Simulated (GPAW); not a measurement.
BN (P6_3mc), treated twice.

The database entry behind the starting cell has ideal inner coordinates that were not refined, so it need not match the best structure at ambient conditions.

```xyz
4
Lattice="2.5360 0.0000 0.0000 -1.2680 2.1962 0.0000 0.0000 0.0000 4.1990" Properties=species:S:1:pos:R:3 pbc="T T T"
B     1.2680    0.7321    0.0000
B     0.0000    1.4642    2.0995
N     1.2680    0.7321    1.5746
N     0.0000    1.4642    3.6741
```

The cell and positions come from the Crystallography Open Database and are kept as given unless a step says otherwise. This is not the form that BN usually takes at ambient conditions.

The first (GPAW, G0W0 on PBE, PAW, 6×6×4 mesh, 49 bands, screening to 96 eV, Godby-Needs plasmon pole) moved the gap on the mesh from 5.18 eV to 6.43 eV.

**Question.** What gap does the second give (GPAW, G0W0 on PBE, extrapolated in the cutoff, PAW, 6×6×4 mesh, screening to 160 eV, Godby-Needs plasmon pole)?

6.88 eV, that is +0.45 eV from the first. 

These stock PAW sets were not made for GW.

In the G0W0, extrapolated in the cutoff run levels were corrected at 3 k points alone, so a gap called «on the mesh» is the least over those, and an edge elsewhere would be missed.

Wall times in the study that this comes from, which may hold more runs than are used here (GPAW, PBE, BN, 4 atoms, cutoff 600 eV), all on 4 MPI ranks of Arm Neoverse V2, shared host:

| run | k-mesh | bands | screening cutoff | frequencies | wall time |
| --- | --- | --- | --- | --- | --- |
| SCF | 9×9×6 | – | – | – | 5 s |
| states at fixed density | 6×6×4 | 117 | – | – | 6.2 s |
| G0W0 | 6×6×4 | 49 | 96 eV | plasmon pole | 21 s |
| G0W0 | 6×6×4 | – | 160 eV | plasmon pole | 87 s |

Each time is that of one step. Some steps read the files of earlier runs, which need not all be listed here.

[Paths, hosts, dates, memory and timing lines, banners, echoed tables and standing remarks are left out of the program output.]

[Logs are printed without paths, hosts, clocks, repeated set-up lines and the standing remarks that a program may print on its own settings, such as how far it seeks lower states.]

[Runs of the session that timed out or met a known fault of the program may be left out.]

[Hosts, paths, dates, database ids (printed as entryN), source tags and the programs' standing remarks are cut or masked in the printed files.]
